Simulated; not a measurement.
## Is InAs (F-43m) a stable metal?

The plan: relax InAs (F-43m), check its phonons, and, if the lattice is stable, compute its Eliashberg function and ρ(T).

Method: DFT PBE, scalar-relativistic, plane waves, PAW.

### Step 1. Set-up

The structure is cubic, space group F-43m (No. 216). Conventional cell: a = 6.036 Å, b = 6.036 Å, c = 6.036 Å, α = 90.00°, β = 90.00°, γ = 90.00°. Nearest to In lie 4 As at 2.61 Å. Nearest to As lie 4 In at 2.61 Å. Farther neighbours are not listed.

Coordinates:

```cif
data_structure
_symmetry_space_group_name_H-M 'F-43m'
_symmetry_Int_Tables_number 216
_cell_length_a 6.0360
_cell_length_b 6.0360
_cell_length_c 6.0360
_cell_angle_alpha 90.000
_cell_angle_beta 90.000
_cell_angle_gamma 90.000
_cell_volume 219.91
loop_
_atom_site_label
_atom_site_type_symbol
_atom_site_symmetry_multiplicity
_atom_site_Wyckoff_symbol
_atom_site_fract_x
_atom_site_fract_y
_atom_site_fract_z
_atom_site_occupancy
In1 In 4 a 0.00000 0.00000 0.00000 1
As1 As 4 d 0.25000 0.25000 0.75000 1
```

### Step 2. Relaxation

The structure is brought to rest under this functional.

The input, input.yaml:

```yaml
crystal:
  lattice:
    - [0.0, 3.018, 3.018]
    - [3.018, 0.0, 3.018]
    - [3.018, 3.018, 0.0]
  atoms:
    - { symbol: In, position: [0.0, 0.0, 0.0] }
    - { symbol: As, position: [0.25, 0.25, 0.25] }
kpoints:
  mp_grid: { grid: [8, 8, 8] }
hamiltonian:
  xc: pbe
scf:
  occupations: { method: gaussian, width: 0.1 }
output:
  forces: true
  stress: true
  eigenvalues: true
  write_density: true
  write_potential: true
  elf: true
  volumetric_format: npy
relax:
  adjacent_minimum: "off"
  f_tol: 0.005
  max_steps: 80
  cell: { stress_tol: 0.05 }
```

Launch:

```bash
> dft run input.yaml --threads 4 --pin off --max-ram 10240MiB --backend cpu --events-out ev --progress --plain --runs-dir out
```

Numbers of over 12 decimals in the logs are rounded to 6 here.

The log of the run:

```text
Engine: dft, aarch64-unknown-linux-gnu
Pseudopotentials: kind: paw
Pseudopotential: In, paw, valence charge 13, recommended cutoff 420 eV (normal), In.paw
Pseudopotential: As, paw, valence charge 15, recommended cutoff 420 eV (normal), As.paw
Functional definition: PBE
  parameter kappa = 0.804
  parameter beta = 0.066725
  exchange = pbe_x(kappa = kappa, mu = beta*pi^2/3)
  correlation = pbe_c(beta = beta)
Crystal: 2 atoms, lattice volume = 54.978 Å³
Basis set: ecut = 420 eV, 1067 PW (Γ), exchange–correlation on 60×60×60 points (8 copies of the dense FFT grid, shifted against one another)
Bands: 18, of which v1, the nominal top of the filled ones, is band 14 counted from 1 (13 counted from 0)
Symmetry: 24 space group operations
Space group: F-43m (ITA 216), of the structure as read, at distance tolerance 3.8e-5 Å
k-points: 29 of 512 (time reversal used)
Non-local potential: In, projectors of the file, l = 0: 2, l = 1: 2, l = 2: 2, l = 3: 2
Non-local potential: As, projectors of the file, l = 0: 2, l = 1: 2, l = 2: 3, l = 3: 1
PAW form: soft (Blöchl's): semilocal exchange-correlation on the pseudo side does not see the compensation charge
PAW one-centre angular grid: In, 590 points (default); XC on 64 Gauss nodes
PAW one-centre angular grid: As, 590 points (default); XC on 64 Gauss nodes
Initial density: superposition of atomic densities (neutral atoms: chi_scale 0, normalization atom), corrected by the library's trained network
Initial wavefunctions: pseudopotential atomic-orbital guess
Functional: x = pbe(κ = 0.804, μ = 0.219515), c = pbe(β = 0.066725)
SCF iter   1: F=—  HF=-10454.416253 eV  |F-HF|=—  |Δ(HF+E_count)|=         —  Δρ=2.35e-3  dr2=6.59e-3  ethr=1.77e-3  ⟨swp⟩=5.4  Hψ=2498  notcnv=0
preconditioner: auto → none  [insulator: Δε(μ)=0.941 eV  Ē_g=14.778 eV  σ=0.100 eV  W_gap=0.67  n_scr=14 (ndim 8)  ℏωp=21.2 eV  f_vac=0.106  D(μ)=0.06/eV (n_scr^D=0)  ε∞_Penn≈3.1]
SCF iter   2: F=—  HF=-10454.413375 eV  |F-HF|=—  |Δ(HF+E_count)|=   2.88e-3  Δρ=1.02e-3  dr2=5.97e-4  ethr=2.35e-5  ⟨swp⟩=2.0  Hψ=1018  notcnv=0
SCF iter   3: F=—  HF=-10454.413236 eV  |F-HF|=—  |Δ(HF+E_count)|=   1.39e-4  Δρ=2.97e-4  dr2=5.68e-5  ethr=2.13e-6  ⟨swp⟩=2.0  Hψ=784  notcnv=0
SCF iter   4: F=—  HF=-10454.413273 eV  |F-HF|=—  |Δ(HF+E_count)|=   3.73e-5  Δρ=9.92e-5  dr2=5.41e-6  ethr=2.03e-7  ⟨swp⟩=2.0  Hψ=639  notcnv=0
SCF iter   5: F=—  HF=-10454.413281 eV  |F-HF|=—  |Δ(HF+E_count)|=   7.49e-6  Δρ=3.14e-5  dr2=5.65e-7  ethr=1.93e-8  ⟨swp⟩=2.0  Hψ=929  notcnv=0
SCF iter   6: F=-10454.413280 eV  HF=-10454.413280 eV  |F-HF|=7.49e-10  |Δ(HF+E_count)|=   6.93e-8  Δρ=5.67e-6  dr2=1.28e-8  ethr=3.57e-10  ⟨swp⟩=9.5  Hψ=3859  notcnv=0
SCF 1 converged in 6 iterations: F = -10454.413280 eV  dr2 = 1.28e-8
  Residual-converged pass: ⟨swp⟩=1.0  Hψ=639  notcnv=0  max |occ|·‖R‖ = 7.1e-9 eV (tolerance 1.0e-8 eV)  dr2=1.28e-8  dr2_onsite=2.66e-8  max |Δocc| = 6.4e-11
  greatest PAW one-centre occupation: 0.999 electrons in one spin orbital (limit 2), on the As atom at site 1 (counted from 0), in its partial waves of l = 2
relax step   1: F+E_penalty+E_count = -10454.41328046 eV  Δ(F+E_penalty+E_count) = +0.000e0 eV  max|allowed force component| = 1.214e-16 eV/Å  Δτ_max = 0.0000 Å  P = +4.292 GPa  Ω = 54.978 Å³  (6 SCF iters, dr2 threshold 1.00e-7 eV, accepted)
Crystal: 2 atoms, lattice volume = 60.480 Å³
Basis set: ecut = 420 eV, 1243 PW (Γ), exchange–correlation on 60×60×60 points (8 copies of the dense FFT grid, shifted against one another)
Initial density: handed on by an earlier stage of this run
Initial wavefunctions: those handed on with the density
iter 1 solved again at ethr=2.90e-5 eV; its pass at ethr=3.10e-3 eV (dr2=8.11e-3 eV) is discarded
SCF iter   1: F=—  HF=-10454.460826 eV  |F-HF|=—  |Δ(HF+E_count)|=         —  Δρ=2.97e-3  dr2=7.82e-3  ethr=2.90e-5  ⟨swp⟩=2.4  Hψ=3521  notcnv=0
preconditioner: auto → none  [insulator: Δε(μ)=0.752 eV  Ē_g=14.356 eV  σ=0.100 eV  W_gap=0.68  n_scr=14 (ndim 8)  ℏωp=20.3 eV  f_vac=0.132  D(μ)=0.07/eV (n_scr^D=0)  ε∞_Penn≈3.0]
SCF iter   2: F=—  HF=-10454.460527 eV  |F-HF|=—  |Δ(HF+E_count)|=   2.99e-4  Δρ=1.35e-3  dr2=1.06e-3  ethr=2.79e-5  ⟨swp⟩=2.0  Hψ=632  notcnv=0
SCF iter   3: F=—  HF=-10454.460890 eV  |F-HF|=—  |Δ(HF+E_count)|=   3.62e-4  Δρ=4.76e-4  dr2=1.97e-4  ethr=3.77e-6  ⟨swp⟩=2.0  Hψ=927  notcnv=0
SCF iter   4: F=—  HF=-10454.460934 eV  |F-HF|=—  |Δ(HF+E_count)|=   4.42e-5  Δρ=1.19e-4  dr2=6.48e-6  ethr=7.03e-7  ⟨swp⟩=2.0  Hψ=929  notcnv=0
SCF iter   5: F=—  HF=-10454.460943 eV  |F-HF|=—  |Δ(HF+E_count)|=   8.84e-6  Δρ=2.54e-5  dr2=2.86e-7  ethr=2.31e-8  ⟨swp⟩=2.2  Hψ=667  notcnv=0
SCF iter   6: F=-10454.460943 eV  HF=-10454.460943 eV  |F-HF|=5.44e-9  |Δ(HF+E_count)|=   6.34e-7  Δρ=6.90e-6  dr2=2.71e-8  ethr=7.14e-10  ⟨swp⟩=10.8  Hψ=4127  notcnv=0
SCF 2 converged in 6 iterations: F = -10454.460943 eV  dr2 = 2.71e-8
relax step   2: F+E_penalty+E_count = -10454.46094325 eV  Δ(F+E_penalty+E_count) = -4.766e-2 eV  max|allowed force component| = 2.024e-17 eV/Å  Δτ_max = 0.0000 Å  P = -0.978 GPa  Ω = 60.480 Å³  energy of the carried Pulay correction = -1.150e-3 eV  (6 SCF iters, dr2 threshold 2.00e-7 eV, accepted)
Crystal: 2 atoms, lattice volume = 59.377 Å³
Basis set: ecut = 420 eV, 1211 PW (Γ), exchange–correlation on 60×60×60 points (8 copies of the dense FFT grid, shifted against one another)
iter 1 solved again at ethr=1.03e-6 eV; its pass at ethr=3.10e-3 eV (dr2=2.88e-4 eV) is discarded
SCF iter   1: F=—  HF=-10454.465066 eV  |F-HF|=—  |Δ(HF+E_count)|=         —  Δρ=5.59e-4  dr2=2.61e-4  ethr=1.03e-6  ⟨swp⟩=2.6  Hψ=3240  notcnv=0
preconditioner: auto → none  [insulator: Δε(μ)=0.812 eV  Ē_g=14.428 eV  σ=0.100 eV  W_gap=0.68  n_scr=14 (ndim 8)  ℏωp=20.4 eV  f_vac=0.113  D(μ)=0.07/eV (n_scr^D=0)  ε∞_Penn≈3.0]
SCF iter   2: F=—  HF=-10454.465046 eV  |F-HF|=—  |Δ(HF+E_count)|=   1.92e-5  Δρ=2.52e-4  dr2=3.43e-5  ethr=9.31e-7  ⟨swp⟩=2.0  Hψ=631  notcnv=0
SCF iter   3: F=—  HF=-10454.465050 eV  |F-HF|=—  |Δ(HF+E_count)|=   4.05e-6  Δρ=8.52e-5  dr2=6.02e-6  ethr=1.22e-7  ⟨swp⟩=2.0  Hψ=928  notcnv=0
SCF iter   4: F=—  HF=-10454.465051 eV  |F-HF|=—  |Δ(HF+E_count)|=   7.60e-7  Δρ=2.23e-5  dr2=2.08e-7  ethr=2.15e-8  ⟨swp⟩=2.0  Hψ=929  notcnv=0
SCF iter   5: F=-10454.465051 eV  HF=-10454.465051 eV  |F-HF|=1.34e-8  |Δ(HF+E_count)|=   2.37e-7  Δρ=4.65e-6  dr2=9.34e-9  ethr=7.14e-10  ⟨swp⟩=9.3  Hψ=3722  notcnv=0
SCF 3 converged in 5 iterations: F = -10454.465051 eV  dr2 = 9.34e-9
relax step   3: F+E_penalty+E_count = -10454.46505135 eV  Δ(F+E_penalty+E_count) = -4.108e-3 eV  max|allowed force component| = 3.527e-17 eV/Å  Δτ_max = 0.0000 Å  P = -0.136 GPa  Ω = 59.377 Å³  energy of the carried Pulay correction = -9.281e-4 eV  (5 SCF iters, dr2 threshold 2.00e-7 eV, accepted)
[...]
relax step   4: F+E_penalty+E_count = -10454.46515836 eV  Δ(F+E_penalty+E_count) = -1.070e-4 eV  max|allowed force component| = 2.486e-17 eV/Å  Δτ_max = 0.0000 Å  P = +0.006 GPa  Ω = 59.203 Å³  energy of the carried Pulay correction = -8.926e-4 eV  (4 SCF iters, dr2 threshold 4.64e-8 eV, accepted)
Initial wavefunctions: pseudopotential atomic-orbital guess (no wavefunctions were taken with the density)
iter 1 solved again at ethr=2.93e-7 eV; its pass at ethr=3.10e-3 eV (dr2=8.22e-5 eV) is discarded
SCF iter   1: F=—  HF=-10454.466012 eV  |F-HF|=—  |Δ(HF+E_count)|=         —  Δρ=1.09e-4  dr2=1.26e-6  ethr=2.93e-7  ⟨swp⟩=2.0  Hψ=3694  notcnv=0
preconditioner: auto → none  [insulator: Δε(μ)=0.814 eV  Ē_g=14.440 eV  σ=0.100 eV  W_gap=0.68  n_scr=14 (ndim 8)  ℏωp=20.5 eV  f_vac=0.115  D(μ)=0.07/eV (n_scr^D=0)  ε∞_Penn≈3.0]
SCF iter   2: F=—  HF=-10454.466026 eV  |F-HF|=—  |Δ(HF+E_count)|=   1.41e-5  Δρ=4.90e-5  dr2=2.71e-7  ethr=4.51e-9  ⟨swp⟩=2.0  Hψ=869  notcnv=0
SCF iter   3: F=—  HF=-10454.466031 eV  |F-HF|=—  |Δ(HF+E_count)|=   5.10e-6  Δρ=1.46e-5  dr2=1.90e-8  ethr=9.66e-10  ⟨swp⟩=2.0  Hψ=639  notcnv=0
SCF iter   4: F=—  HF=-10454.466032 eV  |F-HF|=—  |Δ(HF+E_count)|=   4.79e-7  Δρ=1.81e-6  dr2=8.39e-10  ethr=6.77e-11  ⟨swp⟩=2.0  Hψ=784  notcnv=0
SCF iter   5: F=—  HF=-10454.466032 eV  |F-HF|=—  |Δ(HF+E_count)|=   3.05e-9  Δρ=4.26e-7  dr2=2.17e-10  ethr=3.00e-12  ⟨swp⟩=2.8  Hψ=908  notcnv=0
SCF iter   6: F=-10454.466032 eV  HF=-10454.466032 eV  |F-HF|=1.82e-12  |Δ(HF+E_count)|=  5.82e-11  Δρ=1.00e-7  dr2=3.54e-12  ethr=1.00e-12  ⟨swp⟩=4.0  Hψ=2477  notcnv=0
SCF 5 converged in 6 iterations: F = -10454.466032 eV  dr2 = 3.54e-12
relax step   5: F+E_penalty+E_count = -10454.46603156 eV  Δ(F+E_penalty+E_count) = -8.732e-4 eV  max|allowed force component| = 1.446e-17 eV/Å  Δτ_max = 0.0000 Å  P = +0.002 GPa  Ω = 59.203 Å³  stress off target by 2.32e-3 GPa  SCF on the basis re-selected at this cell (its energy is not comparable with the rows above)  (6 SCF iters)
basis re-selected at this cell: Δ(F+E_penalty+E_count) = -8.732e-4 eV, ΔP = -0.003 GPa vs the last step (what re-selecting the basis moved, of the pressure what is left beyond the Pulay correction that the steps carried, after the strain that the cell walked since its last selection, with what the two solves' SCF thresholds leave and, on support functions, any second-order correction that the steps lacked; it is no m [...]
SCF converged after 6 iterations
Free energy (F): -10454.466032 eV
Harris-Foulkes:  -10454.466032 eV  (|F-HF|=1.82e-12)
Internal energy: -10454.465704 eV  (E = F + TS)
E sigma→0 (E₀):  -10454.465868 eV
Entropy (-TS):   -0.000328 eV (-0.164 meV/atom)
Fermi energy:    6.996686 eV
--- Per-component energies (eV) ---
  E_band       = -333.017561
  E_kinetic    = 345.294466
  E_local      = -3366.366770  (includes V_loc(G=0)·N_el)
  E_nonlocal   = -303.379428
  E_hartree    = 1620.642276
  E_xc         = -293.863232
  E_vxc        = -177.697156  (∫ρ·V_xc dr)
  E_paw        = -5990.613274  (= ΣΔE_a)
  E_vpaw       = -72.153238  (= ΣTr[D̂ρ^β])
  E_aug_tail   = 0.000034  (compensation charges beyond the density's cutoff)
  E_ewald      = -2466.179776
  E_smearing   = -0.000328  (= −TS)
  E_closure    = 0.000000  (closes the sum)
  Σ components = -10454.466032   (vs F -10454.466032, Δ=0.00e0)
--- Forces (eV/Å), atoms counted from 1 ---
  atom   1  In     0.00000000     0.00000000    -0.00000000
  atom   2  As    -0.00000000     0.00000000     0.00000000
  max |Σ_I F_I| component: 2.66e-17 eV/Å
--- Stress (GPa, compression-positive) ---
        0.002324      -0.000000      -0.000000
       -0.000000       0.002324       0.000000
       -0.000000       0.000000       0.002324
  P = ⅓ Tr σ = 0.0023 GPa (0.023 kbar)
--- Band table (eV; the first three rows and the last of 29) ---
  k-point 0: bands = [... 10 lower, -4.4791, 6.4189, 6.9640, 6.9640, 6.9640, 10.8447, 10.8447, 10.8447]
  k-point 1: bands = [... 10 lower, -4.3371, 5.0255, 6.7934, 6.7934, 7.8574, 10.9470, 11.1008, 11.1008]
  k-point 2: bands = [... 10 lower, -3.9500, 3.3819, 6.4528, 6.4528, 8.0402, 11.5132, 11.5132, 11.9171]
  k-point 28: bands = [... 10 lower, -2.7082, 1.5396, 4.2927, 4.3860, 10.8822, 11.2354, 11.7786, 13.0198]
--- Relaxed structure (4 steps of the walk, 4 accepted, 1 SCFs on fresh bases) ---
  F+E_penalty+E_count = -10454.46603156 eV   max|allowed force component| = 1.446e-17 eV/Å   (the final SCF, on the basis selected at the relaxed cell)
  cell:  # Å, volume = 59.2027 Å³
    - [0, 3.093407, 3.093407]
    - [3.093407, 0, 3.093407]
    - [3.093407, 3.093407, 0]
  atoms:
    - { symbol: In, position: [0, 0, 0] }
    - { symbol: As, position: [0.25, 0.25, 0.25] }
```

The job ended after 4.1 s (4 threads of Arm Neoverse V2, shared host; peak memory 0.39 GiB; 15 s of CPU time).

Step by step:

| step | energy less that of the first step (eV) | largest force component (eV/Å) | pressure (GPa) | volume (Å³) |
| --- | --- | --- | --- | --- |
| 1 | 0.0000 | 0.0000 | 4.29 | 54.98 |
| 2 | -0.0477 | 0.0000 | -0.98 | 60.48 |
| 3 | -0.0518 | 0.0000 | -0.14 | 59.38 |
| 4 | -0.0519 | 0.0000 | 0.01 | 59.20 |
| 5* | -0.0528 | 0.0000 | 0.00 | 59.20 |

Relaxation steps marked * repeat the geometry before them on a plane-wave basis chosen anew for their cell, so energy and pressure can jump there.

The run keeps the 24 symmetry operations that it works with, so distortions that break them were not tested.

```
conventional cell, symmetrised  before  after  change
                         a (Å)   6.036  6.187  +2.5 %
                         b (Å)   6.036  6.187  +2.5 %
                         c (Å)   6.036  6.187  +2.5 %
              volume (Å³/atom)   27.49  29.60  +7.7 %
```

The relaxed structure:

```
In As
1.0
     0.00000    3.09341    3.09341
     3.09341    0.00000    3.09341
     3.09341    3.09341    0.00000
In As
1 1
Direct
  0.00000 0.00000 0.00000
  0.25000 0.25000 0.25000
```

Numbers from this step:

```
gap by band count : 8.88e-16 eV
pressure          : 0.002324 GPa
volume per atom   : 29.60 Å³
metallic on mesh  : yes
gap on the k-mesh : 0 eV
```

Electrostatic potential energy in the ac plane of a cell with a along [110], b along [-110] and c along [001] of the cube at fractional y = 0.000, with atoms of In and As within 0.2 Å of it. With pseudopotentials it is smooth inside the atoms' cores, unlike the true potential.

Values in eV, 9 rows by 16 columns, each cell a mean:
```
-32 -15   4   3   2   5  -7 -29 -32 -15   4   3   2   5  -7 -29
 -2   4  -2  -1   2  -5   4   0  -2   4  -2  -1   2  -5   4   0
 10   9  -3   3   7  -6   7  10  10   9  -3   3   7  -6   7  10
 11  10   7  -1  -2   4  10  11  11  10   7  -1  -2   4  10  11
 11  11  11  10  10  10  11  11  11  11  11  10  10  10  11  11
 11  11  11  11  11  11  11  11  11  11  11  11  11  11  11  11
  9  10  10  11  11  11  10   9   9  10  10  11  11  11  10   9
 -9   1   8  10  11   9   4  -7  -9   1   8  10  11   9   4  -7
-34 -19   5  10  10   7 -10 -33 -34 -19   5  10  10   7 -10 -33
```
Columns run along a (8.7 Å; values clipped at the 3rd and 97th percentile), rows up along c (6.2 Å), edges of the conventional cell, whose origin can differ from the input's. Atoms in or near the plane, at fractional coordinates: In at (0.50, 0.00), In at (0.00, 0.00), As at (0.75, 0.75), As at (0.25, 0.75).

ELF in the ac plane of a cell with a along [110], b along [-110] and c along [001] of the cube at fractional y = 0.000, with atoms of In and As within 0.2 Å of it. It is the smooth field of the valence electrons, not physical close to the nuclei.

Ten even steps from '0' (0.01) to '9' (0.72), each cell a mean:
```
013478886320013478886320
233799899532233799899532
336996589843336996589843
248973259963248973259963
137874368852137874368852
025787788631025787788631
003688987410003688987410
001357764100001357764100
000012321000000012321000
000000000000000000000000
000000000000000000000000
211000000112211000000112
222100001222222100001222
333210002333333210002333
123321122331123321122331
013344443320013344443320
```
Columns run along a (8.7 Å), rows up along c (6.2 Å), edges of the conventional cell, whose origin can differ from the input's. Atoms in or near the plane, at fractional coordinates: In at (0.50, 0.00), In at (0.00, 0.00), As at (0.75, 0.75), As at (0.25, 0.75).

Valence density in the ac plane of a cell with a along [110], b along [-110] and c along [001] of the cube at fractional y = 0.000, with atoms of In and As within 0.2 Å of it. It is the smooth field of the valence electrons, not physical close to the nuclei.

Ten steps, logarithmic in the rise over the least value, from '_' (0 e/Å³) to '@' (25 e/Å³), each cell a mean:
```
##**--............::++####**--............::++##
++==::..::::--::::::--==++==::..::::--::::::--==
::....::--**##++::....::::....::--**##++::....::
____..::++@@@@##--....______..::++@@@@##--....__
____..::==%%@@**--..________..::==%%@@**--..____
______..::==++--..____________..::==++--..______
________....::....______________....::....______
________________________________________________
________________________________________________
________________________________________________
________________________________________________
________________________________________________
..____________________....____________________..
--::..______________..----::..______________..--
**++::..__________..==****++::..__________..==**
%%**--..________..::++##%%**--..________..::++##
```
Columns run along a (8.7 Å), rows up along c (6.2 Å), edges of the conventional cell, whose origin can differ from the input's. Atoms in or near the plane, at fractional coordinates: In at (0.50, 0.00), In at (0.00, 0.00), As at (0.75, 0.75), As at (0.25, 0.75).

The largest force is now zero by symmetry and the largest stress component 0.0023 GPa, small enough for phonons.

(Part 1 of 3 ends here.)

[Logs are printed without paths, hosts, clocks, repeated set-up lines and the standing remarks that a program may print on its own settings, such as how far it seeks lower states.]

[Hosts, paths, dates, database ids (printed as entryN), source tags and the programs' standing remarks are cut or masked in the printed files.]
